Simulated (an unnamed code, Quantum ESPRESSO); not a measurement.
**Quantum ESPRESSO and the unnamed code on the carriers of CdF2**

Wanted: the same band-edge quantities of CdF2 from two programs at one cell.

Program: Quantum ESPRESSO 7.5 and the unnamed code. Level of theory: DFT LDA, scalar-relativistic, plane waves, GBRV ultrasoft pseudopotentials, in the first sound run; inputs show where later runs differ. Results are calculated unless marked as measured.

**1. Set-up**

Symmetry: Fm-3m, No. 225, cubic system. Conventional cell: a = 5.307 Å, b = 5.307 Å, c = 5.307 Å, α = 90.00°, β = 90.00°, γ = 90.00°. Cd has 8 F at 2.30 Å nearest. Nearest to F lie 4 Cd at 2.30 Å. Farther neighbours and most contacts between anions are not listed.

**2. Ground state, Quantum ESPRESSO**

The self-consistent density of the unstrained cell, on which its band runs build.

scf.in

```
&control
   calculation = 'scf'
   prefix = 'x'
   outdir = './tmp'
   pseudo_dir = './pseudo'
   tprnfor = .true.
   tstress = .true.
/
&system
   ibrav = 0
   nat = 3
   ntyp = 2
   ecutwfc = 45.0
   ecutrho = 270.0
   occupations = 'fixed'
   nbnd = 15
/
&electrons
   conv_thr = 1.0d-12
   mixing_beta = 0.7
   electron_maxstep = 100
/
ATOMIC_SPECIES
 Cd    112.4140  Cd.upf
 F      18.9984  F.upf
CELL_PARAMETERS angstrom
     0.000000000    2.653749197    2.653749197
     2.653749197    0.000000000    2.653749197
     2.653749197    2.653749197    0.000000000
ATOMIC_POSITIONS crystal
 Cd     0.000000000   0.000000000   0.000000000
 F      0.250000000   0.250000000   0.250000000
 F      0.750000000   0.750000000   0.750000000
K_POINTS automatic
 6 6 6 0 0 0
```

Started as:

```sh
$ OMP_NUM_THREADS=1 mpirun -n 4 pw.x -nk 4 -in scf.in > scf.out
```

The log of the run:

```text
Program PWSCF v.7.5

     This program is part of the open-source Quantum ESPRESSO suite
     for quantum simulation of materials; please cite
         "P. Giannozzi et al., J. Phys.:Condens. Matter 21 395502 (2009);
         "P. Giannozzi et al., J. Phys.:Condens. Matter 29 465901 (2017);
         "P. Giannozzi et al., J. Chem. Phys. 152 154105 (2020);
     in publications or presentations arising from this work. More details at

     Message from routine setup:
     using ibrav=0 with symmetry is DISCOURAGED, use correct ibrav instead

     G-vector sticks info
     --------------------
     sticks:   dense  smooth     PW     G-vecs:    dense   smooth      PW
     Sum         931     625    199                18883    10177    1807

     Using Slab Decomposition

     bravais-lattice index     =            0
     lattice parameter (alat)  =       7.0921  a.u.
     unit-cell volume          =     252.2355 (a.u.)^3
     number of atoms/cell      =            3
     number of atomic types    =            2
     number of electrons       =        26.00
     number of Kohn-Sham states=           15
     kinetic-energy cutoff     =      45.0000  Ry
     charge density cutoff     =     270.0000  Ry
     scf convergence threshold =      1.0E-12
     mixing beta               =       0.7000
     number of iterations used =            8  plain     mixing
     Exchange-correlation=  SLA  PZ   NOGX NOGC
                           (   1   1   0   0   0   0   0)

     celldm(1)=   7.092082  celldm(2)=   0.000000  celldm(3)=   0.000000
     celldm(4)=   0.000000  celldm(5)=   0.000000  celldm(6)=   0.000000

     crystal axes: (cart. coord. in units of alat)
               a(1) = (   0.000000   0.707107   0.707107 )
               a(2) = (   0.707107   0.000000   0.707107 )
               a(3) = (   0.707107   0.707107   0.000000 )

     reciprocal axes: (cart. coord. in units 2 pi/alat)
               b(1) = ( -0.707107  0.707107  0.707107 )
               b(2) = (  0.707107 -0.707107  0.707107 )
               b(3) = (  0.707107  0.707107 -0.707107 )

     PseudoPot. # 1 for Cd read from file:
     ./pseudo/Cd.upf
     Pseudo is Ultrasoft + core correction, Zval = 12.0
     Using radial grid of  889 points,  6 beta functions with:
                l(1) =   0
                l(2) =   0
                l(3) =   1
                l(4) =   1
                l(5) =   2
                l(6) =   2
     Q(r) pseudized with  6 coefficients,  rinner =    1.000   1.000   1.000
                                                       1.000   1.000

     PseudoPot. # 2 for F  read from file:
     ./pseudo/F.upf
     Pseudo is Ultrasoft, Zval =  7.0
     Using radial grid of  799 points,  4 beta functions with:
                l(1) =   0
                l(2) =   0
                l(3) =   1
                l(4) =   1
     Q(r) pseudized with  8 coefficients,  rinner =    0.950   0.950   0.950

     atomic species   valence    mass     pseudopotential
     Cd               12.00   112.41400     Cd( 1.00)
     F                 7.00    18.99840     F ( 1.00)

     48 Sym. Ops., with inversion, found

   Cartesian axes

     site n.     atom                  positions (alat units)
         1        Cd     tau(   1) = (   0.0000000   0.0000000   0.0000000  )
         2        F      tau(   2) = (   0.3535534   0.3535534   0.3535534  )
         3        F      tau(   3) = (   1.0606602   1.0606602   1.0606602  )

     number of k points=    16
                       cart. coord. in units 2pi/alat
        k(    1) = (   0.0000000   0.0000000   0.0000000), wk =   0.0092593
        k(    2) = (   0.1178511   0.1178511  -0.1178511), wk =   0.0740741
        k(    3) = (   0.2357023   0.2357023  -0.2357023), wk =   0.0740741
        k(    4) = (  -0.3535534  -0.3535534   0.3535534), wk =   0.0370370
        k(    5) = (   0.2357023   0.0000000  -0.0000000), wk =   0.0555556
        k(    6) = (   0.3535534   0.1178511  -0.1178511), wk =   0.2222222
        k(    7) = (  -0.2357023  -0.4714045   0.4714045), wk =   0.2222222
        k(    8) = (  -0.1178511  -0.3535534   0.3535534), wk =   0.2222222
        k(    9) = (   0.0000000  -0.2357023   0.2357023), wk =   0.1111111
        k(   10) = (   0.4714045   0.0000000  -0.0000000), wk =   0.0555556
        k(   11) = (  -0.1178511  -0.5892557   0.5892557), wk =   0.2222222
        k(   12) = (  -0.0000000  -0.4714045   0.4714045), wk =   0.1111111
        k(   13) = (  -0.7071068   0.0000000   0.0000000), wk =   0.0277778
        k(   14) = (  -0.2357023  -0.4714045   0.7071068), wk =   0.2222222
        k(   15) = (  -0.1178511  -0.3535534   0.5892557), wk =   0.2222222
        k(   16) = (  -0.7071068   0.2357023   0.0000000), wk =   0.1111111

     Dense  grid:    18883 G-vectors     FFT dimensions: (  40,  40,  40)

     Smooth grid:    10177 G-vectors     FFT dimensions: (  32,  32,  32)

     Initial potential from superposition of free atoms

     starting charge      25.5000, renormalised to      26.0000

     negative rho (up, down):  2.067E-02 0.000E+00
     Starting wfcs are   17 randomized atomic wfcs

     per-process dynamical memory:    21.3 Mb

     Self-consistent Calculation

     iteration #  1     ecut=    45.00 Ry     beta= 0.70
     Davidson diagonalization with overlap
     ethr =  1.00E-02,  avg # of iterations =  2.2

     Threshold (ethr) on eigenvalues was too large:
     Diagonalizing with lowered threshold

     Davidson diagonalization with overlap
     ethr =  3.31E-04,  avg # of iterations =  1.6

     negative rho (up, down):  2.052E-02 0.000E+00

     total energy              =    -211.76029489 Ry
     estimated scf accuracy    <       0.08366531 Ry

     iteration #  2     ecut=    45.00 Ry     beta= 0.70
     Davidson diagonalization with overlap
     ethr =  3.22E-04,  avg # of iterations =  2.1

     negative rho (up, down):  2.071E-02 0.000E+00

     total energy              =    -211.77555386 Ry
     estimated scf accuracy    <       0.08195817 Ry

     iteration #  3     ecut=    45.00 Ry     beta= 0.70
     Davidson diagonalization with overlap
     ethr =  3.15E-04,  avg # of iterations =  2.0

     negative rho (up, down):  2.073E-02 0.000E+00

     total energy              =    -211.79234184 Ry
     estimated scf accuracy    <       0.00077221 Ry

     iteration #  4     ecut=    45.00 Ry     beta= 0.70
     Davidson diagonalization with overlap
     ethr =  2.97E-06,  avg # of iterations =  3.0

     negative rho (up, down):  2.073E-02 0.000E+00

     total energy              =    -211.79240512 Ry
     estimated scf accuracy    <       0.00006960 Ry

     iteration #  5     ecut=    45.00 Ry     beta= 0.70
     Davidson diagonalization with overlap
     ethr =  2.68E-07,  avg # of iterations =  4.7

     negative rho (up, down):  2.075E-02 0.000E+00

     total energy              =    -211.79244943 Ry
     estimated scf accuracy    <       0.00000132 Ry

     iteration #  6     ecut=    45.00 Ry     beta= 0.70
     Davidson diagonalization with overlap
     ethr =  5.09E-09,  avg # of iterations =  5.0

     negative rho (up, down):  2.075E-02 0.000E+00

     total energy              =    -211.79245027 Ry
     estimated scf accuracy    <       0.00000053 Ry

     iteration #  7     ecut=    45.00 Ry     beta= 0.70
     Davidson diagonalization with overlap
     ethr =  2.03E-09,  avg # of iterations =  2.0

     negative rho (up, down):  2.076E-02 0.000E+00

     total energy              =    -211.79245035 Ry
     estimated scf accuracy    <          7.7E-09 Ry

     iteration #  8     ecut=    45.00 Ry     beta= 0.70
     Davidson diagonalization with overlap
     ethr =  2.97E-11,  avg # of iterations =  4.5

     negative rho (up, down):  2.076E-02 0.000E+00

     total energy              =    -211.79245036 Ry
     estimated scf accuracy    <          6.1E-10 Ry

     iteration #  9     ecut=    45.00 Ry     beta= 0.70
     Davidson diagonalization with overlap
     ethr =  2.35E-12,  avg # of iterations =  3.6

     negative rho (up, down):  2.076E-02 0.000E+00

     total energy              =    -211.79245036 Ry
     estimated scf accuracy    <          1.5E-10 Ry

     iteration # 10     ecut=    45.00 Ry     beta= 0.70
     Davidson diagonalization with overlap
     ethr =  5.76E-13,  avg # of iterations =  2.4

     negative rho (up, down):  2.076E-02 0.000E+00

     End of self-consistent calculation

          k = 0.0000 0.0000 0.0000 (  1243 PWs)   bands (ev):

   -15.7672 -14.4531  -0.7940  -0.7940  -0.7940   0.7128   0.7128   3.8320
     3.8320   3.8320   4.6028   4.6028   4.6028   7.9056  17.4604

          k = 0.1179 0.1179-0.1179 (  1291 PWs)   bands (ev):

   -15.6645 -14.5440  -0.6784  -0.6784  -0.4629   0.6732   0.6732   3.0655
     3.6642   3.6642   4.2847   4.5911   4.5911   8.9323  16.3410

          k = 0.2357 0.2357-0.2357 (  1272 PWs)   bands (ev):

   -15.4039 -14.7746  -0.4664  -0.4664   0.3642   0.6927   0.6927   2.1260
     3.1925   3.1925   3.2690   4.6283   4.6283  10.8972  14.8510

          k =-0.3536-0.3536 0.3536 (  1260 PWs)   bands (ev):

   -15.1224 -15.0380  -0.3876  -0.3876   0.7949   0.7949   0.9874   1.9211
     2.3902   2.8807   2.8807   4.6594   4.6594  12.2331  13.8859

          k = 0.2357 0.0000-0.0000 (  1303 PWs)   bands (ev):

   -15.6347 -14.5669  -0.6237  -0.6237  -0.3666   0.4983   0.7478   2.9183
     3.4637   3.4637   4.5618   4.5895   4.5895   9.1490  16.1479

          k = 0.3536 0.1179-0.1179 (  1296 PWs)   bands (ev):

   -15.4411 -14.7297  -0.4052  -0.4032   0.2455   0.3223   0.7812   2.1168
     2.9642   3.0331   4.2037   4.5445   4.6638  10.6689  15.2107

          k =-0.2357-0.4714 0.4714 (  1286 PWs)   bands (ev):

   -15.1724 -14.9704  -0.3294  -0.2446   0.5316   0.7771   0.8717   1.5652
     2.6114   2.6693   3.4716   4.5667   4.6978  12.2904  14.3942

          k =-0.1179-0.3536 0.3536 (  1287 PWs)   bands (ev):

   -15.2555 -14.8963  -0.3905  -0.2502   0.5506   0.6775   0.8177   1.5451
     2.8414   3.0091   3.3113   4.5808   4.6531  11.8474  14.7359

          k = 0.0000-0.2357 0.2357 (  1293 PWs)   bands (ev):

   -15.5145 -14.6721  -0.5410  -0.4866   0.0121   0.5310   0.7273   2.2964
     3.2327   3.4885   3.9934   4.5370   4.6084  10.1368  15.5899

          k = 0.4714 0.0000-0.0000 (  1283 PWs)   bands (ev):

   -15.3547 -14.7832  -0.2268  -0.1227  -0.1227   0.5517   0.8184   2.0470
     2.4226   2.4226   4.4400   4.7759   4.7759  11.3926  14.8488

          k =-0.1179-0.5893 0.5893 (  1278 PWs)   bands (ev):

   -15.2030 -14.9057  -0.4468   0.1240   0.2696   0.7703   0.8205   1.5746
     2.1019   2.3491   4.2312   4.6097   4.8203  12.6652  14.8236

          k =-0.0000-0.4714 0.4714 (  1292 PWs)   bands (ev):

   -15.0694 -15.0457  -0.3381   0.1031   0.5031   0.6063   0.6779   1.3425
     2.4962   2.8551   3.4635   4.5606   4.7418  12.8209  15.4371

          k =-0.7071 0.0000 0.0000 (  1298 PWs)   bands (ev):

   -15.2062 -14.8862  -0.6897   0.3712   0.3712   0.8541   1.0606   1.6599
     1.6599   1.8410   4.3444   4.8957   4.8957  13.0607  14.5516

          k =-0.2357-0.4714 0.7071 (  1278 PWs)   bands (ev):

   -15.2620 -14.8729  -0.2999  -0.0776   0.1695   0.6770   0.8011   1.5360
     2.6542   2.7102   3.9771   4.4105   4.8078  11.9777  14.9958

          k =-0.1179-0.3536 0.5893 (  1280 PWs)   bands (ev):

   -15.0682 -15.0469  -0.2513   0.0383   0.3916   0.5794   0.7564   1.3630
     2.4377   3.0762   3.3661   4.3813   4.8736  12.8500  15.0861

          k =-0.7071 0.2357 0.0000 (  1280 PWs)   bands (ev):

   -15.1289 -14.9690  -0.4014   0.3770   0.4230   0.4365   0.6795   1.3909
     2.2251   2.5845   4.0770   4.2652   4.9714  13.1214  15.6045

     highest occupied, lowest unoccupied level (ev):     4.9714    7.9056

!    total energy              =    -211.79245036 Ry
     estimated scf accuracy    <          5.4E-13 Ry

     The total energy is the sum of the following terms:
     one-electron contribution =     -56.75696948 Ry
     hartree contribution      =      50.51936102 Ry
     xc contribution           =     -57.41699041 Ry
     ewald contribution        =    -148.13785149 Ry

     convergence has been achieved in  10 iterations

     negative rho (up, down):  2.076E-02 0.000E+00

     Forces acting on atoms (cartesian axes, Ry/au):

     atom    1 type  1   force =     0.00000000    0.00000000    0.00000000
     atom    2 type  2   force =    -0.00000000    0.00000000   -0.00000000
     atom    3 type  2   force =     0.00000000   -0.00000000    0.00000000

     Total force =     0.000000     Total SCF correction =     0.000000

     Computing stress (Cartesian axis) and pressure

     negative rho (up, down):  2.076E-02 0.000E+00
          total   stress  (Ry/bohr**3)                   (kbar)     P=        0.74
   0.00000503   0.00000000   0.00000000            0.74        0.00        0.00
   0.00000000   0.00000503   0.00000000            0.00        0.74        0.00
   0.00000000   0.00000000   0.00000503            0.00        0.00        0.74

     Writing all to output data dir ./tmp/x.save/ :
     XML data file, charge density, pseudopotentials, collected wavefunctions

   JOB DONE.
```

Wall time 2.7 s (4 MPI ranks of Arm Neoverse V1, shared host); peak memory 0.08 GiB.

This step gave:

| Quantity | Value |
| --- | --- |
| free energy | -2881.5831 eV |
| energy per atom | -960.5277 eV |
| volume per atom | 12.46 Å³ |
| pressure | 0.074 GPa |
| gap on the ground-state mesh | 2.934 eV |

At this level the gap is 2.93 eV on the k-mesh of the self-consistent run, which can miss the band edges.

(Part 1 of 4 ends here.)

[Launcher and loader lines and one remark on files are left out of these logs.]

[Logs are printed without paths, hosts, clocks, repeated set-up lines and the standing remarks that a program may print on its own settings, such as how far it seeks lower states.]

[Hosts, paths, dates, database ids (printed as entryN), source tags and the programs' standing remarks are cut or masked in the printed files.]
